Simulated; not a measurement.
**Formation energy and levels of the self-interstitial F_i (8-fold void) in YOF (R-3m)**

Charge states of F_i (8-fold void) in YOF (R-3m), set against the band edges. Model: a cell of 36 host atoms with 1 F put in.

Program: an electronic-structure code. Level of theory: place-levels on PBEsol runs: charge-transition levels and formation energies with image-charge correction and potential alignment at the atomic sites. Results are calculated unless marked as measured.

### 1. Set-up

The cell holds 37 atoms: 12 Y, 12 O and 13 F. Its edges and angles: a = 7.548 Å, b = 11.323 Å, c = 6.641 Å, α = 73.5°, β = 73.5°, γ = 60.0°. It derives from YOF (space group R-3m). Nearest the centre at fractional (0.000, 0.667, 0.000): F37 at 0.00 Å, O15 at 2.34 Å, O34 at 2.34 Å, O10 at 2.34 Å, O33 at 2.34 Å, O28 at 2.34 Å, O9 at 2.34 Å, F18 at 2.45 Å.

Structure file:

```xyz
37
Lattice="-3.7742 6.5371 0.0000 -11.3226 0.0000 0.0000 -1.8871 1.0895 6.2730" Properties=species:S:1:pos:R:3 pbc="T T T"
Y    -1.8871    1.0895    1.4039
Y    -5.6613    3.2685    4.8691
O    -3.7742    2.1790    5.4236
O    -3.7742    2.1790    0.8494
F    -5.6613    3.2685    2.4492
F    -1.8871    1.0895    3.8238
Y    -5.6613    1.0895    1.4039
Y    -9.4355    3.2685    4.8691
O    -7.5484    2.1790    5.4236
O    -7.5484    2.1790    0.8494
F    -9.4355    3.2685    2.4492
F    -5.6613    1.0895    3.8238
Y    -9.4355    1.0895    1.4039
Y   -13.2096    3.2685    4.8691
O   -11.3226    2.1790    5.4236
O   -11.3226    2.1790    0.8494
F   -13.2096    3.2685    2.4492
F    -9.4355    1.0895    3.8238
Y    -3.7742    4.3581    1.4039
Y    -7.5484    6.5371    4.8691
O    -5.6613    5.4476    5.4236
O    -5.6613    5.4476    0.8494
F    -7.5484    6.5371    2.4492
F    -3.7742    4.3581    3.8238
Y    -7.5484    4.3581    1.4039
Y   -11.3226    6.5371    4.8691
O    -9.4355    5.4476    5.4236
O    -9.4355    5.4476    0.8494
F   -11.3226    6.5371    2.4492
F    -7.5484    4.3581    3.8238
Y   -11.3226    4.3581    1.4039
Y   -15.0967    6.5371    4.8691
O   -13.2096    5.4476    5.4236
O   -13.2096    5.4476    0.8494
F   -15.0967    6.5371    2.4492
F   -11.3226    4.3581    3.8238
F    -7.5484    0.0000    0.0000
```

Screening for the image-charge correction: ε∞ = (3.57, 3.57, 3.31), ε0 = (13.25, 13.25, 12.58), computed on the host (DFPT, PBEsol).

The cell's shortest repeat is 6.6 Å.

### 2. The runs of each charge state

Levels follow from differences of total energies between charge states, each relaxed by itself.

Random displacements of about 0.05 Å break the site symmetry at the start, so that the relaxation can reach a distorted minimum if there is one. Forces are taken at the zone centre alone. The cell holds 1 electron more than the neutral one, with a uniform background that keeps it neutral on the whole.

One state's input; the others differ in charge, spin, start and seed, and in occupations where the table says so.

Contents of qm1.relax/input.yaml:

```yaml
crystal:
  lattice:
    - [-1.8870926, 3.26854026, 0.0]
    - [-3.7741852, 0.0, 0.0]
    - [-1.8870926, 1.08951342, 6.27299346]
  atoms:
    - { symbol: "Y", position: [0.25873487, 0.25873487, 0.22379538] }
    - { symbol: "Y", position: [0.74126513, 0.74126513, 0.77620462] }
    - { symbol: O, position: [0.378469, 0.378469, 0.86459301] }
    - { symbol: O, position: [0.621531, 0.621531, 0.13540699] }
    - { symbol: F, position: [0.86985517, 0.86985517, 0.3904345] }
    - { symbol: F, position: [0.13014483, 0.13014483, 0.6095655] }
  supercell: [2, 3, 1]
  defects: [{ interstitial: { symbol: F, position: [0.0, 0.666667, 0.0] } }]
total_charge: -1
basis:
  ecutwfc: 420
  xc_grid: 2
hamiltonian:
  xc: pbesol
kpoints:
  mp_grid: { grid: [1, 1, 1] }
scf:
  occupations: { method: fixed }
  max_iter: 60
output:
  forces: true
  charged_corrections:
    epsilon: [3.57, 3.57, 3.31]
    static_epsilon: [13.25, 13.25, 12.58]
relax:
  f_tol: 0.03
  max_steps: 80
  random_displacement: { amplitude: 0.05, seed: 4830 }
checkpoint:
  write: "../qm1.relax.run"
  compress: false
  write_wavefunctions: true
  write_every: 100000
```

Launch:

```console
$ dft run input.yaml --threads 2 --pin off --max-ram 3768MiB --backend cpu --events-out ev --progress --plain --runs-dir out
```

The relaxed structure is kept and the sampling changed to a 2×2×2 shifted mesh.

The run of this state that the levels use, under PBEsol:

Contents of qm1.point/input.yaml:

```yaml
crystal:
  checkpoint: "../qm1.relax.run"
  host: checkpoint
total_charge: -1
basis:
  ecutwfc: 420
  xc_grid: 2
hamiltonian:
  xc: pbesol
kpoints:
  mp_grid: { grid: [2, 2, 2], shift: [0.5, 0.5, 0.5] }
scf:
  occupations: { method: fermi_dirac, width: 0.01 }
  max_iter: 60
output:
  forces: true
  eigenvalues: true
  charged_corrections:
    epsilon: [3.57, 3.57, 3.31]
    static_epsilon: [13.25, 13.25, 12.58]
    defect_position: [0.0, 0.666667, 0.0]
  eigenstates: { localisation: true }
  populations: true
  band_densities: [{ bands: [v1, v1] }, { bands: [c1, c1] }]
  write_density: true
  write_potential: true
  volumetric_format: npy
checkpoint:
  read: "../qm1.relax.run"
  write: "../qm1.point.run"
  compress: false
  write_wavefunctions: false
  write_every: 100000
```

Relaxations under PBEsol at the zone centre alone; times on 2 threads of Arm Neoverse V2, shared host:

| charge | moment (μB) | occupations | outcome | steps | largest displacement against the far atoms (Å) | time |
| --- | --- | --- | --- | --- | --- | --- |
| −1 | 0 | fixed | converged | 6 | 0.12 | 21 s |
| 0 | 1 | fixed | converged | 9 | 0.12 | 1.9 min |
| +1 | 0 | fixed | not converged | - | - | 14 s |
| +1 | 0 | fermi-dirac | converged | 7 | 0.11 | 58 s |

Single points under PBEsol at a 2×2×2 shifted mesh; times on 2 threads of Arm Neoverse V2, shared host:

| charge | moment (μB) | occupations | outcome | time |
| --- | --- | --- | --- | --- |
| −1 | 0 | fermi-dirac | converged | 52 s |
| 0 | 1 | fermi-dirac | converged | 2.7 min |
| +1 | 0 | fermi-dirac | converged | 56 s |

Distances (Å) from F37 to the nearest atoms after relaxation with PBEsol:

| charge | moment (μB) | 1. | 2. | 3. | 4. | 5. | 6. |
| --- | --- | --- | --- | --- | --- | --- | --- |
| −1 | 0 | O 2.44 | O 2.44 | O 2.45 | O 2.45 | O 2.45 | O 2.46 |
| 0 | 1 | O 2.44 | O 2.44 | O 2.45 | O 2.45 | O 2.45 | O 2.45 |
| +1 | 0 | O 2.43 | O 2.43 | O 2.44 | O 2.44 | O 2.45 | O 2.45 |

### 3. place-levels, PBEsol

A charged cell interacts with its images and the background, and its potential has another zero than the host's. place-levels removes the first by a point-charge model, screened by the static dielectric constant since the ions have relaxed around the charge, and the second by comparing potentials at atoms far from the defect.

The host is a run of the defect-free crystal in the same cutoffs, grids and k-points, so that basis and sampling errors cancel in part in the differences. The host is run in a cell of 18 atoms on a matching mesh. Its band edges are searched through the zone by a band path, so the gap is smaller than, or equal to, that on the mesh. Chemical potentials are energies per atom of F (F2 molecule), run with the same functional and cutoff.

Contents of levels.point.yaml:

```yaml
host:
  run: host.point.run
states: [qm1.point.run, q0_M1.point.run, qp1.point.run]
geometry_from:
  qm1.point.run: qm1.relax.run
  q0_M1.point.run: q0_M1.relax.run
  qp1.point.run: qp1.relax_smeared.run
  host.point.run: host.relax.run
chemical_potentials:
  F:
    energy: -797.642924
    dataset: <sha256 of the dataset>
```

Launch:

```console
$ dft place-levels levels.point.yaml -- --threads 2 --pin off --max-ram 3768MiB
```

Output:

```text
[... repeated set-up lines and file paths are left out, and long positions are rounded to six places ...]
(+1/0) 0.000 eV above the valence edge (-0.274 eV without the band-filling correction), 4.945 eV under the conduction edge
(0/-1) 0.060 eV above the valence edge, 4.885 eV under the conduction edge
formation energy of charge +1: -0.280 eV with the Fermi level at the valence edge
formation energy of charge 0: -0.280 eV with the Fermi level at the valence edge
formation energy of charge -1: -0.220 eV with the Fermi level at the valence edge
  edges by pbesol, gap 4.945 eV; the host is sampled to repeats of 17.04 Å
  the defect's cells are sampled to repeats of 17.04 Å, like sampling
  charge +1: -62759.9118 eV with its correction of +0.214 eV, at epsilon [13.25, 13.25, 12.58], aligned at sites: +0.0182 eV, mean over 22 atomic sites at or beyond 3.32 Å from the defect at [0.0000, 0.6667, 0.0000], with +0.000000 for the charge's moments [...]
  states[2] (qp1.point.run): levels filled in part (TS 0.013 eV): its energy is of no whole electron's
  charge 0: +0.000 eV for its dipole among its images, +0.000 omitted
  states[1] (q0_M1.point.run): levels filled in part (TS 0.002 eV): its energy is of no whole electron's
  charge -1: -62743.5019 eV with its correction of -0.014 eV, at epsilon [13.25, 13.25, 12.58], aligned at sites: +0.2098 eV, mean over 22 atomic sites at or beyond 3.32 Å from the defect at [0.0000, 0.6667, 0.0000], with -0.109486 for the charge's moments [...]
  of states[2] (qp1.point.run): how wide its charge is, is not read beside other atoms or cores, and a band state would take no correction. [...]
  of states[1] (q0_M1.point.run): its alignment with the host at atomic sites is doubtful: the mean over the far sites moves by +0.1965 eV from their farther parts to their nearer, more than 0.05 eV. [...]
  of states[0] (qm1.point.run): how wide its charge is, is not read beside other atoms or cores, and a band state would take no correction. [...]
```

It took 0.15 s on 2 threads of Arm Neoverse V2, shared host.

Under PBEsol the gap is 4.95 eV, (+1/0) 0.00 (with band filling), (0/−1) 0.06 eV.

Levels between the charges placed, in eV above the valence top:

|  | gap (eV) | (+1/0) | (0/−1) |
| --- | --- | --- | --- |
| PBEsol | 4.95 | 0.00 | 0.06 |

Corrections by state:

| charge | moment (μB) | image terms and alignment (eV) | band filling (eV) | ε used | over the lowest of its charge, as the program ranks them, band filling apart (eV) |
| --- | --- | --- | --- | --- | --- |
| +1 | 0.0 | 0.214 | -0.274 | principal values (12.58, 13.25, 13.25) | 0.000 |
| 0 | 1.0 | 0.000 | - | - | 0.000 |
| −1 | 0.0 | -0.014 | - | principal values (12.58, 13.25, 13.25) | 0.000 |

From the program's caveats on the states, each cut to its opening words:

- charge +1, −1: how wide its charge is, is not read beside other atoms or cores, and a band state would take no correction
- charge +1: a band-filling correction moves a carrier to the host's band edge, which changes its energy by -0.274 eV
- charge +1: its alignment with the host at atomic sites is doubtful: the mean over the far sites moves by +0.2139 eV from their farther parts to their nearer, more than [...]
- charge +1: the host's ions (past the first shell or, of a walk that freed a part, those that it held) aren't shown at rest: they stand up to 0.061 Å off their sites, 1.29 [...]
- charge +1: its sublattices stand up to 0.0159 Å off the host's, which by the two runs' forces adds about +0.01 eV to its energy against the host's, and moves the band [...]
- charge +1: its displacements don't fall off away from the defect: farther atoms stand 0.032 Å off the host's places
- charge 0 (1 μB): its alignment with the host at atomic sites is doubtful: the mean over the far sites moves by +0.1965 eV from their farther parts to their nearer, more than [...]
- charge 0 (1 μB): its sublattices stand up to 0.0219 Å off the host's, which by the two runs' forces adds about +0.04 eV to its energy against the host's, and moves the band [...]
- charge 0 (1 μB): its displacements don't fall off away from the defect: farther atoms stand 0.031 Å off the host's places
- charge −1: its alignment with the host at atomic sites is doubtful: the mean over the far sites moves by +0.1659 eV from their farther parts to their nearer, more than [...]
- charge −1: the far atoms show a dipole or second moment of the defect's charge, for which the correction takes or leaves out 0.109 eV: further moments aren't read, and [...]
- charge −1: its sublattices stand up to 0.0312 Å off the host's, which by the two runs' forces adds about +0.03 eV to its energy against the host's, and moves the band [...]
- charge −1: its displacements don't fall off away from the defect: farther atoms stand 0.028 Å off the host's places

Chemical potentials of the elements' reference phases, run alike. Formation energy by charge state (elemental references; gap 4.95 eV):

| charge | at valence top (eV) | at conduction bottom (eV) | correction included (eV) |
| --- | --- | --- | --- |
| +1 | -0.28 | 4.66 | -0.06 |
| 0 | -0.28 | -0.28 | 0.00 |
| −1 | -0.22 | -5.17 | -0.01 |

```json
{"Fermi level (eV)": "0.00", "lowest formation energy (eV)": "-0.28"}
{"Fermi level (eV)": "0.45", "lowest formation energy (eV)": "-0.67"}
{"Fermi level (eV)": "0.90", "lowest formation energy (eV)": "-1.12"}
{"Fermi level (eV)": "1.35", "lowest formation energy (eV)": "-1.57"}
{"Fermi level (eV)": "1.80", "lowest formation energy (eV)": "-2.02"}
{"Fermi level (eV)": "2.25", "lowest formation energy (eV)": "-2.47"}
{"Fermi level (eV)": "2.70", "lowest formation energy (eV)": "-2.92"}
{"Fermi level (eV)": "3.15", "lowest formation energy (eV)": "-3.37"}
{"Fermi level (eV)": "3.60", "lowest formation energy (eV)": "-3.82"}
{"Fermi level (eV)": "4.05", "lowest formation energy (eV)": "-4.27"}
{"Fermi level (eV)": "4.50", "lowest formation energy (eV)": "-4.72"}
{"Fermi level (eV)": "4.95", "lowest formation energy (eV)": "-5.17"}
```

### 4. Placing the levels, LDA

LDA on the same structure is run to see how far the result rests on the functional, though not on the errors that semilocal functionals share; the sampling changes too, to the zone centre alone, so differences hold both changes.

Contents of qm1.lda/input.yaml:

```yaml
crystal:
  checkpoint: "../qm1.relax.run"
  host: checkpoint
total_charge: -1
basis:
  ecutwfc: 420
  xc_grid: 2
hamiltonian:
  xc: lda
kpoints:
  mp_grid: { grid: [1, 1, 1] }
scf:
  occupations: { method: fermi_dirac, width: 0.01 }
  max_iter: 60
output:
  forces: true
  eigenvalues: true
  charged_corrections:
    epsilon: [3.57, 3.57, 3.31]
    static_epsilon: [13.25, 13.25, 12.58]
    defect_position: [0.0, 0.666667, 0.0]
checkpoint:
  write: "../qm1.lda.run"
  compress: false
  write_wavefunctions: false
  write_every: 100000
```

It took 5.1 s on 2 threads; peak memory 0.55 GiB; 9.7 s of CPU time.

Contents of levels.lda.yaml:

```yaml
host:
  run: host.lda.run
states: [qm1.lda.run, q0_M1.lda.run, qp1.lda.run]
geometry_from:
  qm1.lda.run: qm1.relax.run
  q0_M1.lda.run: q0_M1.relax.run
  qp1.lda.run: qp1.relax_smeared.run
  host.lda.run: host.relax.run
chemical_potentials:
  F:
    energy: -790.693682
    dataset: <sha256 of the dataset>
```

Launch:

```console
$ dft place-levels levels.lda.yaml -- --threads 2 --pin off --max-ram 3768MiB
```

Output:

```text
[...]
(0/-1) 0.010 eV above the valence edge, 4.853 eV under the conduction edge
formation energy of charge +1: -0.700 eV with the Fermi level at the valence edge
formation energy of charge 0: -0.700 eV with the Fermi level at the valence edge
formation energy of charge -1: -0.689 eV with the Fermi level at the valence edge
  edges by lda, gap 4.863 eV; the host is sampled to repeats of 6.64 Å
[... the lines on each state left out ...]
```

Wall time 0.14 s (2 threads).

Under LDA the gap is 4.86 eV, (+1/0) 0.00 (with band filling), (0/−1) 0.01 eV; the stage before (PBEsol, at other k-points) gave a gap of 4.95 eV and levels within 0.05 eV of these.

### 5. A changed set-up

A choice is tested by changing it alone.

levels.try1.yaml is levels.point.yaml with these lines changed:

```diff
+epsilon: 500.0
+static_epsilon: 500.0
```

Launch:

```console
$ dft place-levels levels.try1.yaml -- --threads 2 --pin off --max-ram 3768MiB
```

Output:

```text
[...]
(0/-1) 0.000 eV above the valence edge (-0.038 eV without the band-filling correction), 4.945 eV under the conduction edge
formation energy of charge +1: -0.319 eV with the Fermi level at the valence edge
formation energy of charge 0: -0.319 eV with the Fermi level at the valence edge
formation energy of charge -1: -0.319 eV with the Fermi level at the valence edge
  edges by pbesol, gap 4.945 eV; the host is sampled to repeats of 17.04 Å
[... the lines on each state left out ...]
```

Elapsed: 0.15 s, on 2 threads of Arm Neoverse V2, shared host.

The change: a very large dielectric constant, which removes the point-charge term and changes the alignment.

Levels in eV above the valence top; the changed ones are not the defect's:

|  | gap (eV) | (+1/0) | (0/−1) |
| --- | --- | --- | --- |
| changed | 4.95 | 0.00 | 0.00 |
| as set up | 4.95 | 0.00 | 0.06 |

The largest shift is 0.06 eV, band-filling terms included.

### 6. The ladder

Levels between neighbouring charges, in eV above each run's own valence top:

|  | gap (eV) | (+1/0) | (0/−1) | CPU time a state at this stage (restarts are quicker than cold starts) |
| --- | --- | --- | --- | --- |
| PBEsol, 2×2×2 shifted mesh | 4.95 | 0.00 | 0.06 | 3 min |
| LDA on PBEsol structures, zone centre alone | 4.86 | 0.00 | 0.01 | 27 s |

### 7. Outcome

```yaml
gap_of_the_host: 4.95 eV (PBEsol)
level_plus_1_over_0: 0.00 eV above the valence top (-0.27 eV above the valence top without the band-filling term)
level_0_minus_1: 0.06 eV above the valence top
lowest_of_the_charges_placed_just_above_the_valence_top_0p02_ev: 0
lowest_of_the_charges_placed_just_below_the_conduction_bottom_0p02_ev: −1
lowest_formation_energy_at_mid_gap_of_the_charges_run_elemental_references: -2.69 eV
```

Of the charges placed (−1, 0 and +1), the lowest changes at 0.06 eV (0/−1) above the valence top, in a gap of 4.95 eV. (0/−1) lies 0.06 eV from a band edge, less than the doubt on such levels. Charges below −1 were not placed, so these runs say nothing of levels that involve them. States placed: +1 at 0 μB; 0 at 1 μB; −1 at 0 μB. Other spin states or structures, where not listed, weren't placed. The program finds carriers beyond a band edge of the host and adds a band-filling term at charge +1 (-0.27 eV); steps to such a charge show no bound level, and a defect level inside a band would be read the same way. The lowest formation energy (elemental references) is negative across the gap, so the defect would form by itself: these chemical potentials lie beyond what competing compounds allow, or the host is unstable against it. Charge +1 ran without spin polarisation alone, with filled and empty levels under 1 eV apart; a triplet, if lower, would move its levels. The program doubts the alignment of potentials for at least one state, a sign that the cell is small. Limits: the images are only 6.6 Å apart; PBEsol makes the gap too small and tends to spread out bound carriers; where a gas molecule sets a chemical potential or the host's formation energy, its binding is uncorrected; force components of up to 0.22 eV/Å remain in a run at the final settings.

[Logs are printed without paths, hosts, clocks, repeated set-up lines and the standing remarks that a program may print on its own settings, such as how far it seeks lower states.]

[Hosts, paths, dates, database ids (printed as entryN), source tags and the programs' standing remarks are cut or masked in the printed files.]

[Where a table of states has a column of steps, it counts the stored structures, which are thinned; the runs took as many ionic steps or more.]

[A defect's name tells the site on which it was built; relaxed atoms can leave that site.]

[For some hosts the program warned that the k-mesh of the response run may be too coarse for force constants and the static dielectric constant; such warnings are not shown here.]
